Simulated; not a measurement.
**Charge state 0 of Si_C (site 2) in SiC (P6_3mc)**

Aim: the structure, spin and electronic states of Si_C (site 2) in SiC (P6_3mc) with charge 0. The model is a cell of 108 host atoms with 1 C taken out and 1 Si put in.

Program: an electronic-structure code. Level of theory: plane-wave PAW DFT, r2SCAN; relaxation and single points of a defect supercell. Results are calculated unless marked as measured.

### Step 1. Set-up

The cell holds 108 atoms: 55 Si and 53 C. Cell: a = 9.236 Å, b = 9.236 Å, c = 15.108 Å, α = 90.0°, β = 90.0°, γ = 120.0°. It derives from SiC (space group P6_3mc). Nearest the centre at fractional (0.667, 0.667, 0.374): Si104 at 0.00 Å, Si62 at 1.88 Å, Si98 at 1.88 Å, Si50 at 1.88 Å, Si101 at 1.89 Å, C70 at 3.08 Å, C106 at 3.08 Å, C58 at 3.08 Å.

The host's dielectric constants go in as inputs: (7.09, 7.09, 7.35) for the electrons alone, (10.43, 10.43, 10.95) with the ions, computed on the host (DFPT, PBEsol, on the r2SCAN cell), and a cell off the functional's own equilibrium shifts the ionic part.

The cell's shortest repeat is 9.2 Å.

### Step 2. Relaxing the atoms, r2SCAN

Each atom starts 0.05 Å or so off its site in a random direction: a symmetric start keeps its symmetry, and would miss off-centre moves and Jahn–Teller distortions. Forces are taken at one point at (¼, ¼, ¼).

The input, q0.relax/input.yaml:

```yaml
crystal:
  lattice:
    - [9.23599493, 0.0, 0.0]
    - [-4.61799746, 7.99860624, 0.0]
    - [0.0, 0.0, 15.1078644]
  atoms:
    - { symbol: Si, position: [0.11111111, 0.22222222, 0.8329854] }
    - { symbol: Si, position: [0.22222222, 0.11111111, 0.3329854] }
[... 2 atom lines left out ...]
    - { symbol: Si, position: [0.0, 0.0, 0.49972248] }
[... 2 atom lines left out ...]
    - { symbol: C, position: [0.0, 0.0, 0.37436694] }
[... 5 atom lines left out ...]
    - { symbol: Si, position: [0.22222222, 0.44444444, 0.3329854] }
[... 7 atom lines left out ...]
    - { symbol: C, position: [0.22222222, 0.44444444, 0.20799668] }
    - { symbol: C, position: [0.22222222, 0.44444444, 0.54152848] }
[... 2 atom lines left out ...]
    - { symbol: Si, position: [0.22222222, 0.77777778, 0.3329854] }
[... 1 atom line left out ...]
    - { symbol: Si, position: [0.11111111, 0.88888889, 0.16650102] }
    - { symbol: Si, position: [0.0, 0.66666667, 0.49972248] }
[... 2 atom lines left out ...]
    - { symbol: C, position: [0.0, 0.66666667, 0.37436694] }
[... 1 atom line left out ...]
    - { symbol: C, position: [0.22222222, 0.77777778, 0.20799668] }
[... 3 atom lines left out ...]
    - { symbol: Si, position: [0.55555556, 0.11111111, 0.3329854] }
[... 1 atom line left out ...]
    - { symbol: Si, position: [0.44444444, 0.22222222, 0.16650102] }
[... 9 atom lines left out ...]
    - { symbol: Si, position: [0.55555556, 0.44444444, 0.3329854] }
    - { symbol: Si, position: [0.55555556, 0.44444444, 0.66650102] }
    - { symbol: Si, position: [0.44444444, 0.55555556, 0.16650102] }
    - { symbol: Si, position: [0.33333333, 0.33333333, 0.49972248] }
[... 2 atom lines left out ...]
    - { symbol: C, position: [0.33333333, 0.33333333, 0.37436694] }
[... 1 atom line left out ...]
    - { symbol: C, position: [0.55555556, 0.44444444, 0.20799668] }
    - { symbol: C, position: [0.55555556, 0.44444444, 0.54152848] }
[... 2 atom lines left out ...]
    - { symbol: Si, position: [0.55555556, 0.77777778, 0.3329854] }
    - { symbol: Si, position: [0.55555556, 0.77777778, 0.66650102] }
    - { symbol: Si, position: [0.44444444, 0.88888889, 0.16650102] }
    - { symbol: Si, position: [0.33333333, 0.66666667, 0.49972248] }
[... 2 atom lines left out ...]
    - { symbol: C, position: [0.33333333, 0.66666667, 0.37436694] }
[... 1 atom line left out ...]
    - { symbol: C, position: [0.55555556, 0.77777778, 0.20799668] }
    - { symbol: C, position: [0.55555556, 0.77777778, 0.54152848] }
[... 2 atom lines left out ...]
    - { symbol: Si, position: [0.88888889, 0.11111111, 0.3329854] }
[... 2 atom lines left out ...]
    - { symbol: Si, position: [0.66666667, 0.0, 0.49972248] }
[... 2 atom lines left out ...]
    - { symbol: C, position: [0.66666667, 0.0, 0.37436694] }
[... 1 atom line left out ...]
    - { symbol: C, position: [0.88888889, 0.11111111, 0.20799668] }
    - { symbol: C, position: [0.88888889, 0.11111111, 0.54152848] }
[... 2 atom lines left out ...]
    - { symbol: Si, position: [0.88888889, 0.44444444, 0.3329854] }
[... 1 atom line left out ...]
    - { symbol: Si, position: [0.77777778, 0.55555556, 0.16650102] }
    - { symbol: Si, position: [0.66666667, 0.33333333, 0.49972248] }
[... 2 atom lines left out ...]
    - { symbol: C, position: [0.66666667, 0.33333333, 0.37436694] }
[... 1 atom line left out ...]
    - { symbol: C, position: [0.88888889, 0.44444444, 0.20799668] }
    - { symbol: C, position: [0.88888889, 0.44444444, 0.54152848] }
[... 2 atom lines left out ...]
    - { symbol: Si, position: [0.88888889, 0.77777778, 0.3329854] }
    - { symbol: Si, position: [0.88888889, 0.77777778, 0.66650102] }
    - { symbol: Si, position: [0.77777778, 0.88888889, 0.16650102] }
    - { symbol: Si, position: [0.66666667, 0.66666667, 0.49972248] }
[... 2 atom lines left out ...]
    - { symbol: Si, position: [0.66666667, 0.66666667, 0.37436694] }
[... 1 atom line left out ...]
    - { symbol: C, position: [0.88888889, 0.77777778, 0.20799668] }
    - { symbol: C, position: [0.88888889, 0.77777778, 0.54152848] }
    - { symbol: C, position: [0.77777778, 0.88888889, 0.04152848] }
  host:
    repeats: [3, 3, 1]
    atoms:
      - { symbol: Si, position: [0.33333333, 0.66666667, 0.8329854] }
      - { symbol: Si, position: [0.66666667, 0.33333333, 0.3329854] }
      # ... 10 more atoms of the perfect host
basis:
  ecutwfc: 500
  xc_grid: 2
hamiltonian:
  xc: r2scan
  pseudopotentials: { kind: paw, paw: { folder: soft_1 } }
kpoints:
  mp_grid: { grid: [1, 1, 1], shift: [0.25, 0.25, 0.25] }
scf:
  occupations: { method: fixed }
  max_iter: 100
output:
  forces: true
  charged_corrections:
    epsilon: [7.09, 7.09, 7.35]
    static_epsilon: [10.43, 10.43, 10.95]
    defect_position: [0.666667, 0.666667, 0.374367]
relax:
  f_tol: 0.02
  max_steps: 80
  random_displacement: { amplitude: 0.05, seed: 247 }
checkpoint:
  write: "../q0.relax.run"
  compress: false
  write_wavefunctions: true
  write_every: 100000
```

The run is started by

```bash
$ dft run input.yaml --threads 8 --pin off --max-ram 15073MiB --backend cpu --events-out ev --progress --plain --runs-dir out
```

Numbers of over 12 decimals in the logs are rounded to 6 here.

The log of the run:

```text
[... repeated set-up lines and file paths are left out, and long positions are rounded to six places ...]
Engine: dft, aarch64-unknown-linux-gnu
Pseudopotentials: kind: paw
Pseudopotential: Si, paw, valence charge 4, recommended cutoff 500 eV (meta_gga), soft_1/Si.paw
Pseudopotential: C, paw, valence charge 4, recommended cutoff 500 eV (meta_gga), soft_1/C.paw
Functional definition: r2SCAN
  parameter k0 = 0.174
  parameter k1 = 0.065
  parameter a1 = 4.9479
  exchange = r2scan_x(k0 = k0, k1 = k1, a1 = a1)
  correlation = r2scan_c
Crystal: 108 atoms, lattice volume = 1116.095 Å³
Basis set: ecut = 500 eV, 28399 PW (Γ), exchange–correlation on 144×144×240 points (8 copies of the dense FFT grid, shifted against one another)
Bands: 324, of which v1, the nominal top of the filled ones, is band 216 counted from 1 (215 counted from 0)
Symmetry: 1 space group operations
k-points: 1
Non-local potential: Si, projectors of the file, l = 0: 2, l = 1: 2, l = 2: 1
Non-local potential: C, projectors of the file, l = 0: 2, l = 1: 2, l = 2: 1
PAW form: soft (Blöchl's): semilocal exchange-correlation on the pseudo side does not see the compensation charge
PAW frozen core: Si, regenerated for the run's functional (the file was generated under x = pbe(κ = 0.804, μ = 0.219515), c = pbe(β = 0.066725))
PAW frozen core: C, regenerated for the run's functional (the file was generated under x = pbe(κ = 0.804, μ = 0.219515), c = pbe(β = 0.066725))
PAW one-centre angular grid: Si, 302 points (default); XC on 160 Gauss nodes
PAW one-centre angular grid: C, 302 points (default); XC on 219 of its mesh's 2255 points in the sphere
Initial density: superposition of atomic densities (chi_scale 0.1, normalization cell, long waves kept (reshape's long-wave potential 0.26 eV rms))
Initial wavefunctions: pseudopotential atomic-orbital guess
Functional: x = r2scan, c = r2scan; τ floored in thin density (d = 2e-4 eV/Å³)
SCF iter   1: F=—  HF=-48568.571874 eV  |F-HF|=—  |Δ(HF+E_count)|=         —  Δρ=1.31e-1  dr2=2.38e2  dr2_τ=2.69e1  ethr=3.10e-3  ⟨swp⟩=6.0  Hψ=1118  notcnv=0  defer=105
preconditioner: auto → Resta (q_TF=auto, 2.329 Å⁻¹)  ε∞=3.9  [insulator: Δε(μ)=3.678 eV  Ē_g=13.592 eV  n_scr=244 (ndim 8)  ℏωp=23.1 eV  f_vac=0.000  ε∞_Penn≈3.9]
SCF iter   2: F=—  HF=-48509.649936 eV  |F-HF|=—  |Δ(HF+E_count)|=    5.89e1  Δρ=4.93e-2  dr2=2.62e1  dr2_τ=2.62e0  ethr=3.10e-3  ⟨swp⟩=4.0  Hψ=679  notcnv=0  defer=106
SCF iter   3: F=—  HF=-48510.797387 eV  |F-HF|=—  |Δ(HF+E_count)|=    1.15e0  Δρ=1.84e-2  dr2=2.60e0  dr2_τ=9.30e-2  ethr=3.10e-3  ⟨swp⟩=3.0  Hψ=434  notcnv=0  defer=106
SCF iter   4: F=—  HF=-48511.249061 eV  |F-HF|=—  |Δ(HF+E_count)|=   4.52e-1  Δρ=2.15e-3  dr2=3.93e-2  dr2_τ=4.34e-3  ethr=6.02e-4  ⟨swp⟩=2.0  Hψ=498  notcnv=0  defer=105
SCF iter   5: F=—  HF=-48511.253112 eV  |F-HF|=—  |Δ(HF+E_count)|=   4.05e-3  Δρ=4.59e-4  dr2=2.34e-3  dr2_τ=1.87e-4  ethr=9.10e-6  ⟨swp⟩=3.0  Hψ=441  notcnv=0  defer=106
SCF iter   6: F=—  HF=-48511.253292 eV  |F-HF|=—  |Δ(HF+E_count)|=   1.80e-4  Δρ=1.35e-4  dr2=2.55e-4  dr2_τ=2.82e-5  ethr=5.41e-7  ⟨swp⟩=2.0  Hψ=416  notcnv=0  defer=106
SCF iter   7: F=—  HF=-48511.253275 eV  |F-HF|=—  |Δ(HF+E_count)|=   1.76e-5  Δρ=3.11e-5  dr2=1.03e-5  dr2_τ=8.17e-7  ethr=5.91e-8  ⟨swp⟩=2.0  Hψ=436  notcnv=0  defer=106
SCF iter   8: F=-48511.253276 eV  HF=-48511.253277 eV  |F-HF|=3.70e-7  |Δ(HF+E_count)|=   2.08e-6  Δρ=7.28e-6  dr2=8.59e-7  dr2_τ=6.79e-8  ethr=2.31e-9  ⟨swp⟩=4.0  Hψ=922  notcnv=0
SCF 1 converged in 8 iterations: F = -48511.253276 eV  dr2 = 8.59e-7
  greatest PAW one-centre occupation: 0.780 electrons in one spin orbital (limit 2), on the Si atom at site 103 (counted from 0), in its partial waves of l = 0
relax step   1: F+E_penalty+E_count = -48511.25327645 eV  Δ(F+E_penalty+E_count) = +0.000e0 eV  max|allowed force component| = 1.162e1 eV/Å  Δτ_max = 0.0000 Å  (8 SCF iters, dr2 threshold 1.00e-5 eV, accepted)
[... the SCF cycles and remarks between the steps are left out from here to the last step ...]
relax step   2: F+E_penalty+E_count = -48517.59796597 eV  Δ(F+E_penalty+E_count) = -6.345e0 eV  max|allowed force component| = 2.531e0 eV/Å  Δτ_max = 0.1948 Å  (5 SCF iters, dr2 threshold 1.00e-4 eV, accepted)
relax step   3: F+E_penalty+E_count = -48519.15361218 eV  Δ(F+E_penalty+E_count) = -1.556e0 eV  max|allowed force component| = 4.599e-1 eV/Å  Δτ_max = 0.1410 Å  (6 SCF iters, dr2 threshold 1.00e-4 eV, accepted)
relax step   4: F+E_penalty+E_count = -48519.18758594 eV  Δ(F+E_penalty+E_count) = -3.397e-2 eV  max|allowed force component| = 6.958e-2 eV/Å  Δτ_max = 0.0317 Å  (4 SCF iters, dr2 threshold 1.32e-5 eV, accepted)
relax step   5: F+E_penalty+E_count = -48519.18836642 eV  Δ(F+E_penalty+E_count) = -7.805e-4 eV  max|allowed force component| = 3.598e-2 eV/Å  Δτ_max = 0.0052 Å  (5 SCF iters, accepted)
SCF iter   1: F=—  HF=-48519.189392 eV  |F-HF|=—  |Δ(HF+E_count)|=         —  Δρ=2.32e-4  dr2=6.53e-4  dr2_τ=6.82e-4  ethr=1.47e-6  ⟨swp⟩=5.0  Hψ=610  notcnv=0  defer=106
SCF iter   2: F=—  HF=-48519.189336 eV  |F-HF|=—  |Δ(HF+E_count)|=   5.59e-5  Δρ=1.32e-4  dr2=1.78e-4  dr2_τ=9.39e-7  ethr=1.51e-7  ⟨swp⟩=2.0  Hψ=495  notcnv=0  defer=106
SCF iter   3: F=—  HF=-48519.189300 eV  |F-HF|=—  |Δ(HF+E_count)|=   3.66e-5  Δρ=1.77e-5  dr2=2.03e-6  dr2_τ=2.06e-7  ethr=4.12e-8  ⟨swp⟩=2.0  Hψ=419  notcnv=0  defer=103
SCF iter   4: F=—  HF=-48519.188851 eV  |F-HF|=—  |Δ(HF+E_count)|=   4.49e-4  Δρ=5.58e-6  dr2=1.98e-7  dr2_τ=9.32e-9  ethr=4.69e-10  ⟨swp⟩=2.0  Hψ=436  notcnv=0  defer=103
SCF iter   5: F=-48519.188851 eV  HF=-48519.188851 eV  |F-HF|=5.14e-9  |Δ(HF+E_count)|=   1.54e-7  Δρ=9.61e-7  dr2=1.24e-8  dr2_τ=1.68e-9  ethr=2.31e-11  ⟨swp⟩=4.0  Hψ=923  notcnv=0
SCF 6 converged in 5 iterations: F = -48519.188851 eV  dr2 = 1.24e-8
relax step   6: F+E_penalty+E_count = -48519.18885071 eV  Δ(F+E_penalty+E_count) = -4.843e-4 eV  max|allowed force component| = 4.099e-3 eV/Å  Δτ_max = 0.0027 Å  (5 SCF iters, accepted)
NSCF: frozen V_eff on 1 k-points
the band table was solved once a step of the walk had ended and its energy, with any forces and stress, was formed, with the checks that follow a solve (1741 applications of the Hamiltonian). They found nothing against the state; [...]
iter 1 solved again at ethr=2.89e-12 eV; its pass at ethr=3.10e-3 eV (dr2=1.25e-8 eV) is discarded
SCF iter   1: F=—  HF=-48519.188851 eV  |F-HF|=—  |Δ(HF+E_count)|=         —  Δρ=9.63e-7  dr2=1.24e-8  dr2_τ=1.68e-9  ethr=2.89e-12  ⟨swp⟩=1.0  Hψ=900  notcnv=0
SCF iter   2: F=-48519.188851 eV  HF=-48519.188851 eV  |F-HF|=9.39e-10  |Δ(HF+E_count)|=  8.73e-10  Δρ=3.92e-7  dr2=1.46e-9  dr2_τ=1.32e-10  ethr=2.88e-12  ⟨swp⟩=3.0  Hψ=749  notcnv=0
SCF 7 converged in 2 iterations: F = -48519.188851 eV  dr2 = 1.46e-9
NSCF: frozen V_eff on 1 k-points
the band table was solved once a step of the walk had ended and its energy, with any forces and stress, was formed, with the checks that follow a solve (1062 applications of the Hamiltonian). They found nothing against the state; [...]
SCF converged after 2 iterations
Free energy (F): -48519.188851 eV
Harris-Foulkes:  -48519.188851 eV  (|F-HF|=9.39e-10)
Internal energy: -48519.188851 eV  (E = F + TS)
E sigma→0 (E₀):  -48519.188851 eV
Fermi energy:    9.726773 eV
--- Per-component energies (eV) ---
  E_band       = 1401.834183
  E_kinetic    = 7189.243158
  E_local      = -5095.484562  (includes V_loc(G=0)·N_el)
  E_nonlocal   = 2389.610493
  E_hartree    = 1743.816080
  E_xc         = -5494.580205
  E_vxc        = -6363.282031  (∫ρ·V_xc dr)
  E_paw        = -33893.863429  (= ΣΔE_a)
  E_vpaw       = -500.973713  (= ΣTr[D̂ρ^β])
  E_aug_tail   = 0.000816  (compensation charges beyond the density's cutoff)
  E_vtau       = 295.087965  (kinetic-family band-sum trace: ∫τ·v_τ [+ j·A + Jᵃ·Aᵃ] dr)
  E_ewald      = -15352.414365
  E_core_change = -5.516836  (= ΣΔE_core)
  E_smearing   = -0.000000  (= −TS)
  E_closure    = 0.000000  (closes the sum)
  Σ components = -48519.188851   (vs F -48519.188851, Δ=0.00e0)
--- Forces (eV/Å), atoms counted from 1 ---
  atom   1  Si    -0.00230115     0.00049870    -0.00022696
  atom   2  Si     0.00283657     0.00033330     0.00038719
  [... 47 atoms left out ...]
  atom  50  Si     0.00097144    -0.00200515    -0.00072184
  [... 7 atoms left out ...]
  atom  58  C     -0.00130867    -0.00093199    -0.00080156
  [... 3 atoms left out ...]
  atom  62  Si    -0.00024052    -0.00093701    -0.00208557
  [... 5 atoms left out ...]
  atom  68  C     -0.00082666     0.00052407    -0.00144586
  [... 1 atom left out ...]
  atom  70  C     -0.00168813     0.00008548    -0.00002328
  [... 9 atoms left out ...]
  atom  80  C     -0.00088154    -0.00172008    -0.00026007
  [... 17 atoms left out ...]
  atom  98  Si     0.00175737     0.00305211    -0.00258848
  [... 2 atoms left out ...]
  atom 101  Si    -0.00082173     0.00107802     0.00355538
  [... 2 atoms left out ...]
  atom 104  Si    -0.00170037    -0.00003636    -0.00299581
  [... 1 atom left out ...]
  atom 106  C     -0.00062471    -0.00008967    -0.00007487
  [... 2 atoms left out ...]
  max |Σ_I F_I| component: 5.90e-2 eV/Å
--- Band table (eV) ---
  k-point 0: bands = ["-6.4014", "-6.1248", "-5.9348", "-5.8825", [... 316 left out ...] "18.1370", "18.1765", "18.2217", "18.2311"]
--- Relaxed structure (6 steps of the walk, 6 accepted, 0 SCFs on fresh bases) ---
  F+E_penalty+E_count = -48519.18885071 eV   max|allowed force component| = 4.099e-3 eV/Å
  atoms:
    - { symbol: Si, position: [0.111811, 0.221636, 0.832782] }
    - { symbol: Si, position: [0.222176, 0.111233, 0.332589] }
    [... 47 atoms left out ...]
    - { symbol: Si, position: [0.541131, 0.416552, 0.326237] }
    [... 7 atoms left out ...]
    - { symbol: C, position: [0.552776, 0.439332, 0.203087] }
    [... 3 atoms left out ...]
    - { symbol: Si, position: [0.541482, 0.791960, 0.326229] }
    [... 5 atoms left out ...]
    - { symbol: C, position: [0.327826, 0.667185, 0.374616] }
    [... 1 atom left out ...]
    - { symbol: C, position: [0.553124, 0.780239, 0.203067] }
    [... 9 atoms left out ...]
    - { symbol: C, position: [0.666252, 0.005629, 0.374630] }
    [... 17 atoms left out ...]
    - { symbol: Si, position: [0.916891, 0.792322, 0.326230] }
    [... 2 atoms left out ...]
    - { symbol: Si, position: [0.666767, 0.666720, 0.517657] }
    [... 2 atoms left out ...]
    - { symbol: Si, position: [0.666527, 0.666928, 0.374848] }
    [... 1 atom left out ...]
    - { symbol: C, position: [0.894138, 0.780658, 0.203072] }
    [... 2 atoms left out ...]
```

The job ended after 1.9 min (8 threads of Arm Neoverse V1, shared host; peak memory 3.1 GiB).

Step by step:

```
step  energy less that of the first step (eV)  largest force component (eV/Å)
   1                                   0.0000                         11.6222
   2                                  -6.3447                          2.5310
   3                                  -7.9003                          0.4599
   4                                  -7.9343                          0.0696
   5                                  -7.9351                          0.0360
   6                                  -7.9356                          0.0041
```

The atoms that moved most (Å, from the sites as typed, ahead of the random displacement, the mean shift of all atoms taken out):

| atom | dx | dy | dz | length |
| --- | --- | --- | --- | --- |
| Si101 | -0.003 | 0.002 | 0.271 | 0.271 |
| Si62 | -0.199 | 0.115 | -0.102 | 0.252 |
| Si50 | -0.008 | -0.222 | -0.102 | 0.244 |
| Si98 | 0.188 | 0.118 | -0.102 | 0.244 |
| C59 | -0.005 | -0.042 | 0.078 | 0.088 |
| C107 | 0.034 | 0.026 | 0.077 | 0.088 |
| C71 | -0.038 | 0.022 | 0.076 | 0.087 |
| C70 | -0.038 | 0.021 | -0.074 | 0.086 |

The largest force component ends at 0.0041 eV/Å, within the tolerance of 0.02 eV/Å. The energy fell by 7.94 eV, counted from the randomly displaced start.

Neighbours of Si104 at the end:

```
 atom  distance (Å)
 Si62         2.131
 Si98         2.133
 Si50         2.133
Si101         2.158
  C32         3.123
  C92         3.124
  C56         3.125
   C8         3.126
  C68         3.129
  C80         3.130
  C71         3.165
  C70         3.166
  C58         3.170
 C106         3.170
 C107         3.172
  C59         3.172
```

(Part 1 of 2 ends here.)

[Logs are printed without paths, hosts, clocks, repeated set-up lines and the standing remarks that a program may print on its own settings, such as how far it seeks lower states.]

[Hosts, paths, dates, database ids (printed as entryN), source tags and the programs' standing remarks are cut or masked in the printed files.]

[A defect's name tells the site on which it was built; relaxed atoms can leave that site.]

[For some hosts the program warned that the k-mesh of the response run may be too coarse for force constants and the static dielectric constant; such warnings are not shown here.]
